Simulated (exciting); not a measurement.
# WN2: the W L₃ edge from the Bethe–Salpeter equation

Aim: the W L₃ absorption edge of WN2 with the electron–hole interaction treated explicitly, and what each term of the kernel does.

Main program and level: exciting sodium; X-ray absorption, core-level Bethe-Salpeter equation, exchange and statically screened direct term, Tamm-Dancoff, all-electron LAPW+lo LDA.

This is a report of a sequence of runs, with most program output left out.

### 1. The structure

It takes space group P6_3/mmc (No. 194, hexagonal). The conventional cell has a = 2.923 Å, b = 2.923 Å, c = 7.761 Å, α = 90.00°, β = 90.00°, γ = 120.00°. Nearest to W lie 6 N at 2.09 Å. Nearest to N lie 1 N at 1.40 Å and 3 W at 2.09 Å. Farther neighbours and most contacts between anions are not listed.

As a file:

```xyz
6
Lattice="2.9226 0.0000 0.0000 -1.4613 2.5310 0.0000 0.0000 0.0000 7.7614" Properties=species:S:1:pos:R:3 pbc="T T T"
W     1.4613    0.8437    1.9403
W     0.0000    1.6873    5.8210
N     0.0000    0.0000    4.5824
N     0.0000    0.0000    3.1790
N     0.0000    0.0000    0.7017
N     0.0000    0.0000    7.0597
```

Differences between curves are given as r.m.s. difference over r.m.s. height.

### 2. Ground state

The species files are the program's own, with muffin-tin radii set in the input.

input.xml

```
<input>
  <title>WN2</title>
  <structure speciespath="." autormt="false" epslat="1.0e-5">
    <crystal>
      <basevect>5.5228339973 0.0000000000 0.0000000000</basevect>
      <basevect>-2.7614169987 4.7829145426 0.0000000000</basevect>
      <basevect>0.0000000000 0.0000000000 14.6669134057</basevect>
    </crystal>
    <species speciesfile="W.xml" rmt="1.865">
      <atom coord="0.6666666667 0.3333333333 0.2500000000"/>
      <atom coord="0.3333333333 0.6666666667 0.7500000000"/>
    </species>
    <species speciesfile="N.xml" rmt="1.286">
      <atom coord="0.0000000000 0.0000000000 0.5904091000"/>
      <atom coord="0.0000000000 0.0000000000 0.4095909000"/>
      <atom coord="0.0000000000 0.0000000000 0.0904091000"/>
      <atom coord="0.0000000000 0.0000000000 0.9095909000"/>
    </species>
  </structure>
  <groundstate do="fromscratch" xctype="LDA_PW" ngridk="6 6 2" rgkmax="7" gmaxvr="15" nempty="8" swidth="0.001" maxscl="100" epsengy="1e-5"/>
</input>
```

Command:

```bash
$ OMP_NUM_THREADS=1 mpirun -n 4 exciting
```

The job ended after 2.2 min (4 MPI ranks of Intel Xeon at 2.70GHz, shared host).

The mesh shows a gap of 1.52 eV. Core levels (Dirac, from the valence top):

```csv
atom,level,energy (eV)
W,3s1/2,-2749.7
W,3p1/2,-2517.8
W,3p3/2,-2225.6
W,3d3/2,-1834.0
W,3d5/2,-1770.4
W,4s1/2,-562.9
W,4p1/2,-466.7
W,4p3/2,-398.8
W,4d3/2,-240.6
W,4d5/2,-228.1
N,1s1/2,-374.7
```

### 3. A richer basis for the empty states

Each species file gets more local orbitals, built from u and its energy derivative at 0.15 Ha and u at 0.9 Ha.

input.xml is that of step 2.

SPECIES.xml, added lines

```
<lo l="L">  <!-- L = 0, 1, 2, and 3 from Cs on -->
  <wf matchingOrder="0" trialEnergy="0.1500" searchE="false"/>
  <wf matchingOrder="1" trialEnergy="0.1500" searchE="false"/>
  <wf matchingOrder="0" trialEnergy="0.9000" searchE="false"/>
</lo>
```

Command:

```bash
$ OMP_NUM_THREADS=1 mpirun -n 4 exciting
```

Wall time 2.9 min (4 MPI ranks).

Against the first ground state the total energy moves by -1 meV an atom and the gap by 0.00 eV.

### 4. Screening, kernels and BSE for W atom 1

The absorber has 6 N at 2.09 Å (distorted trigonal prismatic, site symmetry -6m2).

input.xml, as its differences from that of step 3:

```diff
@@ -19,3 +19,19 @@
   </structure>
-  <groundstate do="fromscratch" xctype="LDA_PW" ngridk="6 6 2" rgkmax="7" gmaxvr="15" nempty="8" swidth="0.001" maxscl="100" epsengy="1e-5"/>
+  <groundstate do="skip" xctype="LDA_PW" ngridk="6 6 2" rgkmax="7" gmaxvr="15" nempty="8" swidth="0.001" maxscl="100" epsengy="1e-5"/>
+  <xs xstype="BSE" ngridk="5 5 2" ngridq="5 5 2" vkloff="0.097 0.273 0.493" rgkmax="7" nempty="36" gqmax="3" lmaxapwwf="5" lmaxemat="3" broad="0.09151" tevout="true">
+    <energywindow intv="370.259 371.876" points="439"/>
+    <screening screentype="full" nempty="55"/>
+    <BSE xas="true" xasspecies="1" xasatom="1" xasedge="L3" bsetype="singlet" nstlxas="1 32"/>
+    <qpointset>
+      <qpoint>0 0 0</qpoint>
+    </qpointset>
+    <plan>
+      <doonly task="xsgeneigvec"/>
+      <doonly task="writepmatxs"/>
+      <doonly task="scrgeneigvec"/>
+      <doonly task="scrwritepmat"/>
+      <doonly task="screen"/>
+      <doonly task="scrcoulint"/>
+    </plan>
+  </xs>
 </input>
```

input.xml for the exchange start (cutoff and plan only)

```
  gqmax="2"
  <plan>
    <doonly task="exccoulint"/>
  </plan>
```

input.xml for the last start (plan only)

```
  <plan>
    <doonly task="bse"/>
  </plan>
```

Command:

```bash
$ OMP_NUM_THREADS=1 mpirun -n 4 exciting
$ OMP_NUM_THREADS=1 mpirun -n 4 exciting
$ OMP_NUM_THREADS=4 exciting
```

Run time: 30 min. Hardware: 4 MPI ranks.

Wall time by task: xsgeneigvec 45 s, writepmatxs 23 s, scrgeneigvec 33 s, scrwritepmat 13 s, screen 4.6 min, scrcoulint 6.2 min, exccoulint 12 min, bse 5.5 min.

The W L₃ spectrum of W atom 1 (energy from the Kohn–Sham onset, core level to the lowest empty state found on the meshes used, 10087.26 eV; the ground-state mesh sets it, and the shifted mesh has its lowest transition 0.10 eV above it; Im ε scaled to the maximum of the singlet run; cut below the end of the band set):

```csv
E (eV),isotropic,ε ⊥ c,ε ∥ c
-11.5,0.05,0.05,0.05
-11.0,0.06,0.06,0.05
-10.5,0.06,0.06,0.06
-10.0,0.07,0.07,0.06
-9.5,0.07,0.07,0.07
-9.0,0.08,0.08,0.08
-8.5,0.09,0.09,0.08
-8.0,0.10,0.10,0.09
-7.5,0.11,0.11,0.10
-7.0,0.12,0.12,0.11
-6.5,0.13,0.14,0.13
-6.0,0.15,0.16,0.15
-5.5,0.17,0.18,0.17
-5.0,0.20,0.21,0.19
-4.5,0.24,0.24,0.22
-4.0,0.28,0.29,0.26
-3.5,0.33,0.34,0.31
-3.0,0.40,0.41,0.37
-2.5,0.48,0.49,0.45
-2.0,0.58,0.60,0.54
-1.5,0.69,0.71,0.65
-1.0,0.81,0.83,0.77
-0.5,0.91,0.93,0.88
0.0,0.98,0.98,0.97
0.5,1.00,1.00,1.01
1.0,0.98,0.96,1.01
1.5,0.92,0.90,0.96
2.0,0.84,0.81,0.88
2.5,0.75,0.73,0.80
3.0,0.66,0.64,0.70
3.5,0.58,0.56,0.62
4.0,0.51,0.50,0.54
4.5,0.45,0.44,0.47
5.0,0.41,0.40,0.42
5.5,0.37,0.37,0.38
6.0,0.34,0.34,0.34
6.5,0.32,0.32,0.31
7.0,0.30,0.30,0.30
7.5,0.29,0.29,0.28
8.0,0.28,0.28,0.27
8.5,0.28,0.28,0.27
9.0,0.27,0.28,0.26
9.5,0.27,0.27,0.25
10.0,0.26,0.27,0.24
10.5,0.26,0.27,0.24
11.0,0.25,0.26,0.23
11.5,0.24,0.25,0.23
12.0,0.23,0.24,0.22
12.5,0.22,0.23,0.21
13.0,0.21,0.22,0.21
13.5,0.20,0.21,0.20
14.0,0.19,0.20,0.19
14.5,0.19,0.19,0.19
15.0,0.19,0.19,0.18
15.5,0.19,0.19,0.18
16.0,0.19,0.19,0.18
16.5,0.19,0.19,0.18
17.0,0.18,0.18,0.18
17.5,0.18,0.18,0.17
18.0,0.17,0.17,0.16
18.5,0.17,0.17,0.16
19.0,0.16,0.16,0.15
19.5,0.16,0.16,0.15
20.0,0.15,0.15,0.15
20.5,0.15,0.15,0.15
21.0,0.14,0.14,0.15
21.5,0.14,0.14,0.14
22.0,0.14,0.13,0.14
22.5,0.13,0.13,0.14
23.0,0.13,0.12,0.14
```

Maxima (height): 0.4 eV (1.00).

The Hamiltonian has 6400 rows. The lowest groups of eigenvalues and the brightest ones, on the scale above (the program counts from the shifted mesh's onset, 0.10 eV higher). Core spinors bring spin-forbidden partners, so dark means forbidden by spin or by symmetry, and the shifted mesh splits states that symmetry would keep together:

```csv
energy (eV),states within 10 meV,relative strength
-0.432,4,0.87
-0.409,4,0.99
-0.344,4,1.00
-0.088,4,0.020
-0.041,8,0.045
-0.015,4,0.013
0.093,8,0.19
0.497,12,0.38
0.733,4,0.17
0.773,4,0.19
```

### 5. Independent particles

input.xml, as its differences from that of step 4:

```diff
@@ -23,3 +23,3 @@
     <screening screentype="full" nempty="55"/>
-    <BSE xas="true" xasspecies="1" xasatom="1" xasedge="L3" bsetype="singlet" nstlxas="1 32"/>
+    <BSE xas="true" xasspecies="1" xasatom="1" xasedge="L3" bsetype="IP" nstlxas="1 32"/>
     <qpointset>
@@ -28,8 +28,3 @@
     <plan>
-      <doonly task="xsgeneigvec"/>
-      <doonly task="writepmatxs"/>
-      <doonly task="scrgeneigvec"/>
-      <doonly task="scrwritepmat"/>
-      <doonly task="screen"/>
-      <doonly task="scrcoulint"/>
+      <doonly task="bse"/>
     </plan>
```

Command:

```bash
$ OMP_NUM_THREADS=4 exciting
```

It took 3 s on 4 threads.

Maxima (height): 2.6 eV (0.85). Against the singlet run the r.m.s. difference is 38 %. Moving the earlier curve by +2.1 eV leaves 11 %. The highest maximum lies at 2.6 eV (0.85), against 0.4 eV (1.00).

### 6. Exchange alone

input.xml, as its differences from that of step 5:

```diff
@@ -23,3 +23,3 @@
     <screening screentype="full" nempty="55"/>
-    <BSE xas="true" xasspecies="1" xasatom="1" xasedge="L3" bsetype="IP" nstlxas="1 32"/>
+    <BSE xas="true" xasspecies="1" xasatom="1" xasedge="L3" bsetype="RPA" nstlxas="1 32"/>
     <qpointset>
```

Command:

```bash
$ OMP_NUM_THREADS=4 exciting
```

The job ended after 4.3 min (4 threads).

Maxima (height): 2.6 eV (0.85). The spectrum is that of the independent-particle run within 1 %.

### 7. Ground state with other settings

In this try the input is made faulty on purpose, to show what that does.

input.xml

```
<input>
  <title>WN2</title>
  <structure speciespath="." autormt="false" epslat="1.0e-5">
    <crystal>
      <basevect>5.5228339973 0.0000000000 0.0000000000</basevect>
      <basevect>-2.7614169987 4.7829145426 0.0000000000</basevect>
      <basevect>0.0000000000 0.0000000000 14.6669134057</basevect>
    </crystal>
    <species speciesfile="W.xml" rmt="1.865">
      <atom coord="0.6666666667 0.3333333333 0.2500000000"/>
      <atom coord="0.3333333333 0.6666666667 0.7500000000"/>
    </species>
    <species speciesfile="N.xml" rmt="1.286">
      <atom coord="0.0000000000 0.0000000000 0.5904091000"/>
      <atom coord="0.0000000000 0.0000000000 0.4095909000"/>
      <atom coord="0.0000000000 0.0000000000 0.0904091000"/>
      <atom coord="0.0000000000 0.0000000000 0.9095909000"/>
    </species>
  </structure>
  <groundstate do="fromscratch" xctype="LDA_PW" ngridk="6 6 2" rgkmax="3.5" gmaxvr="14" nempty="8" swidth="0.001" maxscl="100" epsengy="1e-5"/>
</input>
```

SPECIES.xml, added lines is that of step 3.

Command:

```bash
$ OMP_NUM_THREADS=1 mpirun -n 4 exciting
```

The job ended after 58 s (4 MPI ranks).

Against the second ground state the total energy moves by 8350 meV an atom and the gap by -0.94 eV.

### 8. Another input

input.xml, as its differences from that of step 7:

```diff
@@ -19,3 +19,19 @@
   </structure>
-  <groundstate do="fromscratch" xctype="LDA_PW" ngridk="6 6 2" rgkmax="3.5" gmaxvr="14" nempty="8" swidth="0.001" maxscl="100" epsengy="1e-5"/>
+  <groundstate do="skip" xctype="LDA_PW" ngridk="6 6 2" rgkmax="3.5" gmaxvr="14" nempty="8" swidth="0.001" maxscl="100" epsengy="1e-5"/>
+  <xs xstype="BSE" ngridk="5 5 2" ngridq="5 5 2" vkloff="0.097 0.273 0.493" rgkmax="3.5" nempty="36" gqmax="3" lmaxapwwf="5" lmaxemat="3" broad="0.09151" tevout="true">
+    <energywindow intv="370.228 371.845" points="439"/>
+    <screening screentype="full" nempty="55"/>
+    <BSE xas="true" xasspecies="1" xasatom="1" xasedge="L3" bsetype="singlet" nstlxas="1 32"/>
+    <qpointset>
+      <qpoint>0 0 0</qpoint>
+    </qpointset>
+    <plan>
+      <doonly task="xsgeneigvec"/>
+      <doonly task="writepmatxs"/>
+      <doonly task="scrgeneigvec"/>
+      <doonly task="scrwritepmat"/>
+      <doonly task="screen"/>
+      <doonly task="scrcoulint"/>
+    </plan>
+  </xs>
 </input>
```

input.xml for the exchange start (cutoff and plan only)

```
  gqmax="2"
  <plan>
    <doonly task="exccoulint"/>
  </plan>
```

input.xml for the last start (plan only)

```
  <plan>
    <doonly task="bse"/>
  </plan>
```

Command:

```bash
$ OMP_NUM_THREADS=1 mpirun -n 4 exciting
$ OMP_NUM_THREADS=1 mpirun -n 4 exciting
$ OMP_NUM_THREADS=4 exciting
```

Elapsed: 24 min, on 4 MPI ranks.

The input has a fault: the basis cutoff rgkmax is far too low. The spectrum differs from the singlet run by 5 % r.m.s. The highest maximum lies at 0.3 eV (0.95), against 0.4 eV (1.00). The first bright state moves from -0.43 to -0.74 eV. The lowest bare transition of this run lies at -0.38 eV, against 0.10. A small basis shifts bands and core levels against each other.

```csv
E (eV),first run,this run
-11.0,0.06,0.05
-10.0,0.07,0.06
-9.0,0.08,0.08
-8.0,0.10,0.10
-7.0,0.12,0.12
-6.0,0.15,0.15
-5.0,0.20,0.21
-4.0,0.28,0.28
-3.0,0.40,0.41
-2.0,0.58,0.59
-1.0,0.81,0.81
0.0,0.98,0.95
1.0,0.98,0.92
2.0,0.84,0.78
3.0,0.66,0.62
4.0,0.51,0.48
5.0,0.41,0.39
6.0,0.34,0.33
7.0,0.30,0.29
8.0,0.28,0.27
9.0,0.27,0.26
10.0,0.26,0.25
11.0,0.25,0.24
12.0,0.23,0.23
13.0,0.21,0.21
14.0,0.19,0.20
15.0,0.19,0.19
16.0,0.19,0.18
17.0,0.18,0.18
18.0,0.17,0.16
19.0,0.16,0.15
20.0,0.15,0.14
21.0,0.14,0.14
22.0,0.14,0.13
23.0,0.13,0.12
```

### 9. The levels of theory side by side

```csv
level,curve passes 0.15 (eV),highest maximum (eV),its height
IP,-4.0,2.6,0.85
RPA,-4.0,2.6,0.85
singlet,-6.0,0.4,1.00
```

```csv
E (eV),IP,RPA,singlet
-11.0,0.04,0.04,0.06
-10.0,0.05,0.05,0.07
-9.0,0.05,0.05,0.08
-8.0,0.06,0.06,0.10
-7.0,0.08,0.08,0.12
-6.0,0.09,0.09,0.15
-5.0,0.12,0.12,0.20
-4.0,0.15,0.15,0.28
-3.0,0.20,0.20,0.40
-2.0,0.28,0.28,0.58
-1.0,0.40,0.40,0.81
0.0,0.56,0.56,0.98
1.0,0.73,0.73,0.98
2.0,0.83,0.83,0.84
3.0,0.84,0.84,0.66
4.0,0.76,0.76,0.51
5.0,0.64,0.64,0.41
6.0,0.52,0.52,0.34
7.0,0.42,0.42,0.30
8.0,0.37,0.37,0.28
9.0,0.34,0.34,0.27
10.0,0.32,0.32,0.26
11.0,0.31,0.31,0.25
12.0,0.30,0.30,0.23
13.0,0.27,0.27,0.21
14.0,0.25,0.25,0.19
15.0,0.23,0.23,0.19
16.0,0.23,0.23,0.19
17.0,0.23,0.23,0.18
18.0,0.22,0.22,0.17
19.0,0.20,0.20,0.16
20.0,0.19,0.19,0.15
21.0,0.19,0.19,0.14
22.0,0.17,0.17,0.14
23.0,0.16,0.16,0.13
```

### 10. Outcome

```
absorber and edge   : W L₃, atom 1
surroundings        : 6 N at 2.09 Å (distorted trigonal prismatic, site symmetry -6m2)
first bright state  : -0.43 eV from the Kohn–Sham onset, on this mesh
highest maximum     : 0.4 eV
cost of the BSE run : 30 min on 4 MPI ranks of Intel Xeon at 2.70GHz, shared host; the last task ran on as many threads
```

What this shows: Is a core exciton bound? Undecided on this mesh: the first bright state (over 5 % of the brightest) lies at -0.43 eV from the Kohn–Sham onset and at -0.54 eV from the lowest bare transition of its own mesh. Exchange alone changes the independent-particle spectrum by 0.0 % r.m.s. Binding energies aren't converged on 50 k points, and fine structure above the first lines is partly noise of the mesh. The kernel cutoff is low for a compact core orbital, so the effect of exchange is a lower bound. The zero comes from the unshifted 6×6×2 ground-state mesh; it is exact only where the band minimum lies on that mesh. The conduction states carry no spin here, so the exchange coupling to the spinor core hole is only partly held. This core level is treated alone, with no coupling to its spin–orbit partner. The Kohn–Sham onset, 10087 eV, is no photon energy (tabulated edge of the element: 10207 eV): the scale needs a rigid shift. Bands and screening come from semilocal DFT, whose small gap overscreens. Vibrations and energy-dependent lifetimes are left out. The structure is a Materials Project entry, computed there, and may be a hypothetical form.

[Logs are printed without paths, hosts, clocks, repeated set-up lines and the standing remarks that a program may print on its own settings, such as how far it seeks lower states.]

[Hosts, paths, dates, database ids (printed as entryN), source tags and the programs' standing remarks are cut or masked in the printed files.]
